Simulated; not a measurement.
# C_Si in Si (Fd-3m), charge 0, part 2 of 2

One charge state (0) of a substitutional impurity in Si (Fd-3m), run in a cell of 64 host atoms with 1 Si taken out and 1 C put in.

Plane-wave PAW DFT, PBE; relaxation and single points of a defect supercell.

So far: Set-up; Geometry, PBE.

## 3. Levels and charges at this geometry

Level of this step: plane-wave PAW DFT, PBE; single point of a neutral defect supercell on the structure relaxed with PBE.

Defect states can disperse in a cell of this size, so the energy is taken again at a 2×2×2 shifted mesh, on the relaxed structure. This run also reports how far each state near the gap is spread.

The sampling is now a 2×2×2 shifted mesh.

q0.point/input.yaml

```yaml
crystal:
  checkpoint: "../q0.relax_smeared.run"
  host: checkpoint
basis:
  ecutwfc: 420
  xc_grid: 2
hamiltonian:
  xc: pbe
kpoints:
  mp_grid: { grid: [2, 2, 2], shift: [0.5, 0.5, 0.5] }
scf:
  occupations: { method: fermi_dirac, width: 0.01 }
  max_iter: 60
output:
  forces: true
  eigenvalues: true
  charged_corrections:
    epsilon: 12.98
    static_epsilon: 12.98
    defect_position: [0.5, 0.5, 0.5]
  eigenstates: { localisation: true }
  populations: true
  band_densities: [{ bands: [v1, v1] }, { bands: [c1, c1] }]
  write_density: true
  write_potential: true
  volumetric_format: npy
  elf: true
checkpoint:
  read: "../q0.relax_smeared.run"
  write: "../q0.point.run"
  compress: false
  write_wavefunctions: false
  write_every: 100000
```

On the command line:

```console
$ dft run input.yaml --threads 4 --pin off --max-ram 9420MiB --backend cpu --events-out ev --progress --plain --runs-dir out
```

Numbers of over 12 decimals in the logs are rounded to 6 here.

Log:

```text
[...]
crystal.checkpoint: the structure is that of <dir>, a `relax` run, at its step 6: its result, under pbe at a charge of 0 e; 64 atoms read, 0 with a starting moment; crystal.structure_sha256 for this input is
[...]
Crystal: 64 atoms, lattice volume = 1309.184 Å³
Basis set: ecut = 420 eV, 25677 PW (Γ), exchange–correlation on 150×150×150 points (8 copies of the dense FFT grid, shifted against one another)
Bands: 192, of which v1, the nominal top of the filled ones, is band 128 counted from 1 (127 counted from 0)
Symmetry: 1 space group operations
[...]
k-points: 4 of 8 (time reversal used)
[...]
SCF iter   7: F=-40305.289914 eV  HF=-40305.289913 eV  |F-HF|=9.06e-8  |Δ(HF+E_count)|=   1.23e-6  Δρ=1.79e-6  dr2=5.27e-8  ethr=3.91e-11  ⟨swp⟩=21.5  Hψ=5946  notcnv=0
SCF 1 converged in 7 iterations: F = -40305.289914 eV  dr2 = 5.27e-8
[...]
SCF converged after 7 iterations
Free energy (F): -40305.289914 eV
[...]
Internal energy: -40305.289914 eV  (E = F + TS)
E sigma→0 (E₀):  -40305.289914 eV
Fermi energy:    6.241322 eV
[...]
--- Forces (eV/Å), atoms counted from 1 ---
  atom   1  Si     0.00140243    -0.00109260    -0.00040648
  atom   2  Si     0.00387205    -0.00549548    -0.00700206
  [... 13 atoms left out ...]
  atom  16  Si     0.00079485     0.00203358    -0.00446560
  [... 6 atoms left out ...]
  atom  23  Si     0.00257582    -0.00412022     0.00310779
  [... 4 atoms left out ...]
  atom  28  Si    -0.00083894     0.00173552    -0.02315345
  [... 9 atoms left out ...]
  atom  38  Si    -0.00428619     0.00108980     0.00515382
  [... 11 atoms left out ...]
  atom  50  Si    -0.02520308    -0.00006415     0.00138037
  [... 6 atoms left out ...]
  atom  57  C     -0.00011421    -0.00134396     0.00038046
  atom  58  Si     0.02542156    -0.00027215    -0.00056176
  atom  59  Si    -0.00169213     0.02966963     0.00023996
  atom  60  Si    -0.00214600     0.00047093     0.02981141
  atom  61  Si    -0.00377996    -0.00540573    -0.00264189
  [... 3 atoms left out ...]
  max |Σ_I F_I| component: 6.38e-7 eV/Å
--- Band table (eV) ---
[...]
[... further k-points left out ...]
--- Löwdin populations: 64 sites ---
  site symbol       q [e]
     0     Si      3.9627
     1     Si      3.9663
  [... 13 atoms left out ...]
    15     Si      3.7219
  [... 6 atoms left out ...]
    22     Si      3.7218
  [... 4 atoms left out ...]
    27     Si      3.9784
  [... 9 atoms left out ...]
    37     Si      3.7218
  [... 11 atoms left out ...]
    49     Si      3.9784
  [... 6 atoms left out ...]
    56      C      4.7369
    57     Si      3.9784
    58     Si      3.9784
    59     Si      3.9784
    60     Si      3.7219
  [... 3 atoms left out ...]
  spilling = 0.009150 (of n_electrons = 256.000000)
--- Band densities, each state counted as filled ---
  window                                       electrons  max residual (eV)  cut levels
  bands: [v1, v1]                               2.000000             1.1e-9           4
  bands: [c1, c1]                               2.000000             2.2e-4           0
```

The job ended after 82 s (4 threads of Arm Neoverse V1, shared host; peak memory 4.7 GiB).

The column dr2 measures how far the density is from self-consistency, as an energy; F and HF (Harris–Foulkes) agree once it is small.

Under PBE at a 2×2×2 shifted mesh the largest force component on this structure is 0.03 eV/Å.

States next to the filling edge at the first k-point, on the run's own zero (eigenstates.tsv). The participation number counts the atoms that a state is spread over, of 64; bands count from 0.

```csv
spin,band,energy (eV),occupation,participation,largest share on,share
both,122,4.904,2.00,56.0,Si53,0.03
both,123,5.165,2.00,52.6,Si1,0.04
both,124,5.165,2.00,52.6,Si1,0.04
both,125,5.254,2.00,54.0,Si29,0.03
both,126,5.670,2.00,61.3,Si25,0.02
both,127,5.670,2.00,61.3,Si49,0.02
both,128,6.806,0.00,50.9,C57,0.04
both,129,6.867,0.00,61.5,Si28,0.03
both,130,6.867,0.00,61.5,Si50,0.02
both,131,7.184,0.00,55.8,Si5,0.03
both,132,7.309,0.00,62.3,Si9,0.02
```

Under PBE at the first k-point of a 2×2×2 shifted mesh, the highest filled state is spread over 61 of 64 atoms, and the lowest empty one, 1.14 eV above it, is spread over 51 of 64 atoms.

Löwdin populations of the atoms near the centre, and their excess over far atoms of the same element, which can also hold differences between inequivalent host sites (the log counts sites from 0):

```
atom  distance from the centre (Å)  electrons  excess
 C57                          0.01      4.737       -
Si61                          2.03      3.722  -0.241
Si23                          2.03      3.722  -0.241
Si38                          2.04      3.722  -0.241
Si16                          2.04      3.722  -0.241
Si58                          3.77      3.978   0.016
Si60                          3.77      3.978   0.016
Si59                          3.77      3.978   0.016
```

Smooth density of the highest filled band in the ac plane at fractional y = 0.500, through the centre, with atoms of Si and C within 0.45 Å of it.

Values in units of 1e-3 Å⁻³, 13 rows by 16 columns, each cell a mean:
```
1.9 2.0 0.7 0.1 0.1 0.5 2.3 3.4 3.1 3.0 0.8 0.1 0.1 0.4 1.7 2.1
1.0 1.3 1.0 0.7 1.1 1.4 1.4 1.7 1.7 1.5 1.3 1.2 0.8 0.9 1.3 1.1
0.1 0.3 1.1 1.6 2.5 2.9 0.8 0.2 0.1 0.5 2.2 2.9 1.7 1.4 0.5 0.1
0.0 0.3 1.9 2.6 1.7 2.6 0.9 0.1 0.1 0.6 2.2 2.1 2.1 2.4 0.6 0.1
0.8 1.0 1.6 2.2 2.0 2.4 1.3 0.3 0.2 0.9 2.3 2.2 2.1 1.9 1.1 0.9
3.0 3.0 0.9 0.3 0.3 0.6 0.8 2.3 2.7 1.1 0.6 0.4 0.2 0.6 2.3 3.3
2.1 3.3 0.8 0.1 0.1 0.1 0.8 5.3 6.8 1.5 0.2 0.1 0.0 0.5 2.7 2.8
2.7 2.5 1.0 0.5 0.5 0.9 0.9 1.4 1.6 1.0 0.9 0.7 0.5 0.7 2.1 2.9
0.5 0.7 1.8 2.8 2.4 2.8 1.3 0.2 0.1 0.9 2.4 2.6 2.6 2.3 0.9 0.5
0.0 0.3 1.6 2.1 1.5 2.5 0.8 0.1 0.1 0.5 2.1 2.0 1.7 2.1 0.5 0.0
0.2 0.5 1.1 1.6 2.5 2.7 0.8 0.3 0.3 0.6 2.2 3.0 1.7 1.3 0.6 0.2
1.4 1.6 1.0 0.5 0.7 1.0 1.7 2.4 2.5 2.0 1.1 0.8 0.5 0.8 1.5 1.5
1.7 1.9 0.6 0.1 0.0 0.4 2.3 3.0 2.6 2.9 0.8 0.1 0.0 0.3 1.5 1.9
```
Columns run along a (10.9 Å), rows up along c (10.9 Å). Atoms in or near the plane, at fractional coordinates: Si at (0.00, 0.00), Si at (0.26, 0.26), Si at (0.00, 0.50), Si at (0.26, 0.74), Si at (0.50, 0.00), Si at (0.74, 0.26), C at (0.50, 0.50), Si at (0.74, 0.74).

Smooth density of the lowest empty band in the ac plane at fractional y = 0.500, through the centre, with atoms of Si and C within 0.45 Å of it.

Ten steps, logarithmic in the rise over the least value, from '0' (0.02 × 1e-2 Å⁻³) to '9' (3.16 × 1e-2 Å⁻³), each cell a mean:
```
5554222211001332332100122223455
5544443321111233332111123344455
3344554322222111112222224455433
1245554332322100011223234555432
2234554323322111111233334454432
2223333212222222222222213333322
1112233212333333333332112322211
0011233223455544455544223332100
0012222224566543345654322222100
2222222234565434434555322222222
3332111234543589863454432111233
1332001234432799985244432101232
2332001234443699984344432101233
3322111234554467754555422111233
1112222234566432245665322222111
0011233223555544455554322322100
0111233223344444444443223322110
1222233212223333333222112332221
2233444323322222222223223444332
2244554433322110011233334555432
2245554322222100011222234555432
4444444321112222222111123444444
5554333221001333332100123333455
4553222211001332232100122212455
```
Columns run along a (10.9 Å), rows up along c (10.9 Å). Atoms in or near the plane, at fractional coordinates: Si at (0.00, 0.00), Si at (0.26, 0.26), Si at (0.00, 0.50), Si at (0.26, 0.74), Si at (0.50, 0.00), Si at (0.74, 0.26), C at (0.50, 0.50), Si at (0.74, 0.74).

ELF in the ac plane at fractional y = 0.500, through the centre, with atoms of Si and C within 0.45 Å of it. It is the smooth field of the valence electrons, not physical close to the nuclei.

Values, 13 rows by 16 columns, each cell a mean:
```
0.51 0.71 0.35 0.08 0.06 0.24 0.65 0.58 0.50 0.70 0.35 0.08 0.06 0.24 0.66 0.59
0.49 0.54 0.48 0.44 0.45 0.51 0.51 0.50 0.48 0.52 0.50 0.47 0.42 0.48 0.53 0.52
0.07 0.21 0.59 0.60 0.52 0.71 0.36 0.09 0.06 0.24 0.66 0.59 0.54 0.67 0.31 0.09
0.04 0.18 0.61 0.51 0.40 0.69 0.42 0.07 0.04 0.29 0.69 0.47 0.42 0.67 0.29 0.05
0.34 0.42 0.58 0.64 0.64 0.77 0.51 0.26 0.24 0.42 0.74 0.70 0.61 0.62 0.44 0.36
0.60 0.72 0.37 0.15 0.17 0.30 0.51 0.70 0.69 0.61 0.34 0.21 0.13 0.27 0.65 0.66
0.37 0.64 0.30 0.04 0.03 0.13 0.55 0.60 0.46 0.66 0.21 0.05 0.03 0.18 0.61 0.43
0.63 0.68 0.40 0.24 0.28 0.42 0.50 0.64 0.64 0.55 0.42 0.33 0.23 0.33 0.63 0.68
0.22 0.33 0.62 0.68 0.65 0.81 0.54 0.19 0.15 0.40 0.77 0.71 0.64 0.69 0.41 0.24
0.03 0.16 0.59 0.46 0.35 0.65 0.38 0.06 0.03 0.25 0.65 0.41 0.38 0.64 0.27 0.04
0.12 0.26 0.59 0.65 0.60 0.71 0.38 0.13 0.12 0.28 0.66 0.66 0.60 0.66 0.33 0.14
0.59 0.64 0.45 0.32 0.32 0.42 0.56 0.61 0.59 0.61 0.46 0.35 0.30 0.40 0.59 0.62
0.44 0.68 0.33 0.05 0.04 0.21 0.63 0.50 0.42 0.67 0.33 0.05 0.04 0.21 0.64 0.50
```
Columns run along a (10.9 Å), rows up along c (10.9 Å). Atoms in or near the plane, at fractional coordinates: Si at (0.00, 0.00), Si at (0.26, 0.26), Si at (0.00, 0.50), Si at (0.26, 0.74), Si at (0.50, 0.00), Si at (0.74, 0.26), C at (0.50, 0.50), Si at (0.74, 0.74).

## 4. A twin run

The same structure is run with another model, to see what that does to the forces and levels; the change is named below.

q0.try0/input.yaml

```yaml
crystal:
  lattice:
    - [10.93956825, 0.0, 0.0]
    - [0.0, 10.93956825, 0.0]
    - [0.0, 0.0, 10.93956825]
  atoms:
    - { symbol: Si, position: [-0.00025424, -0.00042825, -0.0002263] }
    - { symbol: Si, position: [-0.00066831, 0.24974318, 0.24998497] }
[... 13 atom lines left out ...]
    - { symbol: Si, position: [0.39241891, 0.3921882, 0.60715458] }
[... 6 atom lines left out ...]
    - { symbol: Si, position: [0.39241486, 0.60696485, 0.39235593] }
[... 3 atom lines left out ...]
    - { symbol: Si, position: [0.25558246, 0.50021375, 0.74387394] }
    - { symbol: Si, position: [0.25564295, 0.74366992, 0.50041658] }
[... 9 atom lines left out ...]
    - { symbol: Si, position: [0.60714874, 0.39223615, 0.3923727] }
[... 11 atom lines left out ...]
    - { symbol: Si, position: [0.50046271, 0.74375776, 0.25562531] }
    - { symbol: Si, position: [0.74386528, 0.50028726, 0.25560911] }
[... 5 atom lines left out ...]
    - { symbol: C, position: [0.4998, 0.49962643, 0.49978331] }
    - { symbol: Si, position: [0.49914178, 0.74373272, 0.74392214] }
    - { symbol: Si, position: [0.74394579, 0.49883877, 0.74393391] }
    - { symbol: Si, position: [0.74399478, 0.74372491, 0.49903779] }
    - { symbol: Si, position: [0.60723982, 0.60700489, 0.6071633] }
[... 2 atom lines left out ...]
    - { symbol: Si, position: [0.87199378, 0.87175782, 0.62452763] }
  host:
    repeats: [2, 2, 2]
    atoms:
      - { symbol: Si, position: [0.0, 0.0, 0.0] }
      - { symbol: Si, position: [0.0, 0.5, 0.5] }
      # ... 6 more atoms of the perfect host
basis:
  ecutwfc: 420
  xc_grid: 2
  ecutrho_ratio: 6
hamiltonian:
  xc: rpbe
kpoints:
  mp_grid: { grid: [1, 1, 1] }
scf:
  occupations: { method: fermi_dirac, width: 0.01 }
  max_iter: 60
output:
  forces: true
  eigenvalues: true
  charged_corrections:
    epsilon: 12.98
    static_epsilon: 12.98
    defect_position: [0.5, 0.5, 0.5]
```

Log:

```text
[...]
Crystal: 64 atoms, lattice volume = 1309.184 Å³
Basis set: ecut = 420 eV, 25677 PW (Γ), exchange–correlation on 180×180×180 points (8 copies of the dense FFT grid, shifted against one another)
Bands: 192, of which v1, the nominal top of the filled ones, is band 128 counted from 1 (127 counted from 0)
Symmetry: 1 space group operations
[...]
k-points: 1
[...]
SCF iter   1: F=—  HF=-40495.199963 eV  |F-HF|=—  |Δ(HF+E_count)|=         —  Δρ=2.69e-3  dr2=9.96e-2  ethr=1.77e-3  ⟨swp⟩=7.0  Hψ=946  notcnv=0  defer=19
[...]
SCF iter   3: F=—  HF=-40495.232156 eV  |F-HF|=—  |Δ(HF+E_count)|=   1.79e-2  Δρ=6.00e-4  dr2=7.94e-3  ethr=1.56e-5  ⟨swp⟩=3.0  Hψ=271  notcnv=0  defer=13
automatic band count: iteration 3 solves 148 bands in place of 192: the levels show a gap, and the empty bands left out lie too high to hold charge; the band table lists the bands solved (type scf.n_extra_bands for more)
SCF iter   4: F=—  HF=-40495.233356 eV  |F-HF|=—  |Δ(HF+E_count)|=   1.20e-3  Δρ=1.98e-4  dr2=4.59e-4  ethr=3.10e-6  ⟨swp⟩=3.0  Hψ=271  notcnv=0  defer=13
[...]
SCF iter   8: F=-40495.233897 eV  HF=-40495.233897 eV  |F-HF|=6.77e-9  |Δ(HF+E_count)|=   2.03e-7  Δρ=6.19e-7  dr2=1.01e-8  ethr=3.91e-11  ⟨swp⟩=4.0  Hψ=536  notcnv=0
SCF 1 converged in 8 iterations: F = -40495.233897 eV  dr2 = 1.01e-8
[...]
SCF converged after 8 iterations
Free energy (F): -40495.233897 eV
[...]
Internal energy: -40495.233897 eV  (E = F + TS)
E sigma→0 (E₀):  -40495.233897 eV
Fermi energy:    6.402263 eV
[...]
--- Forces (eV/Å), atoms counted from 1 ---
  atom   1  Si     0.00147248    -0.00114170    -0.00019376
  atom   2  Si     0.00080958    -0.00096420    -0.00236331
  [... 13 atoms left out ...]
  atom  16  Si    -0.02958333    -0.02847317     0.02544788
  [... 6 atoms left out ...]
  atom  23  Si    -0.02753493     0.02585651    -0.02716370
  [... 4 atoms left out ...]
  atom  28  Si    -0.00562237     0.00651985    -0.00573515
  [... 9 atoms left out ...]
  atom  38  Si     0.02539495    -0.02877319    -0.02475184
  [... 11 atoms left out ...]
  atom  50  Si    -0.00772645     0.00478315    -0.00332270
  [... 6 atoms left out ...]
  atom  57  C     -0.00024611    -0.00096909     0.00068695
  atom  58  Si     0.00788845     0.00470519     0.00422165
  atom  59  Si     0.00322035     0.01244169     0.00494003
  atom  60  Si     0.00277779     0.00506852     0.01234143
  atom  61  Si     0.02663792     0.02464427     0.02762546
  [... 3 atoms left out ...]
  max |Σ_I F_I| component: 7.45e-7 eV/Å
--- Band table (eV) ---
[...]
```

Run time: 8.6 s. Hardware: 4 threads; peak memory 1.4 GiB.

The change under test: hamiltonian.xc = "rpbe" (was "pbe") and basis.ecutrho_ratio = 6. Keys that steer the run, such as step limits, occupations and the start, can differ too, as the input shows.

With another functional, other potentials or another cell content the total energies don't compare. The largest force component is 0.030 eV/Å, against 0.006 at the end of the first run.

## 5. Results

```yaml
charge: 0
total_moment: none, the run has no spin polarisation
energy_gained_in_the_first_finished_relaxation_of_this_state_as_set_up: 2.98 eV, from the randomly displaced start
largest_displacement_from_the_ideal_sites: 0.33 Å
neighbours_of_c57: Si 2.03, Si 2.03, Si 2.03, Si 2.03, Si 3.78, Si 3.78, Si 3.78, Si 3.78, Si 3.78, Si 3.78, Si 3.78, Si 3.78, Si 3.78, Si 3.78 Å
move_of_c57_off_its_site: 0.00 Å
highest_filled_state_at_the_first_k_point: spread over 61 of 64 atoms
lowest_empty_state_at_the_first_k_point: 1.14 eV above it, spread over 51 of 64 atoms
```

In words: At charge 0 the cell relaxes by 2.98 eV from its start (a figure that depends in part on that start) in its first finished relaxation; after the last one (PBE) atoms stand up to 0.33 Å from the ideal sites; at the first k-point the highest filled state is spread over 61 of 64 atoms and the lowest empty one lies 1.14 eV above it. place-levels (PBE) holds charge 0 at 0 μB (lowest) and 2 μB (1.11 eV over the lowest). The energy fell by 2.984 eV from the randomly displaced start; against the sites as typed, Si16 ends farthest off, by 0.33 Å, once the mean shift is taken out. What this leaves open: PBE makes the gap too small and tends to spread out bound carriers.

[Logs are printed without paths, hosts, clocks, repeated set-up lines and the standing remarks that a program may print on its own settings, such as how far it seeks lower states.]

[Hosts, paths, dates, database ids (printed as entryN), source tags and the programs' standing remarks are cut or masked in the printed files.]

[A defect's name tells the site on which it was built; relaxed atoms can leave that site.]

[For some hosts the program warned that the k-mesh of the response run may be too coarse for force constants and the static dielectric constant; such warnings are not shown here.]
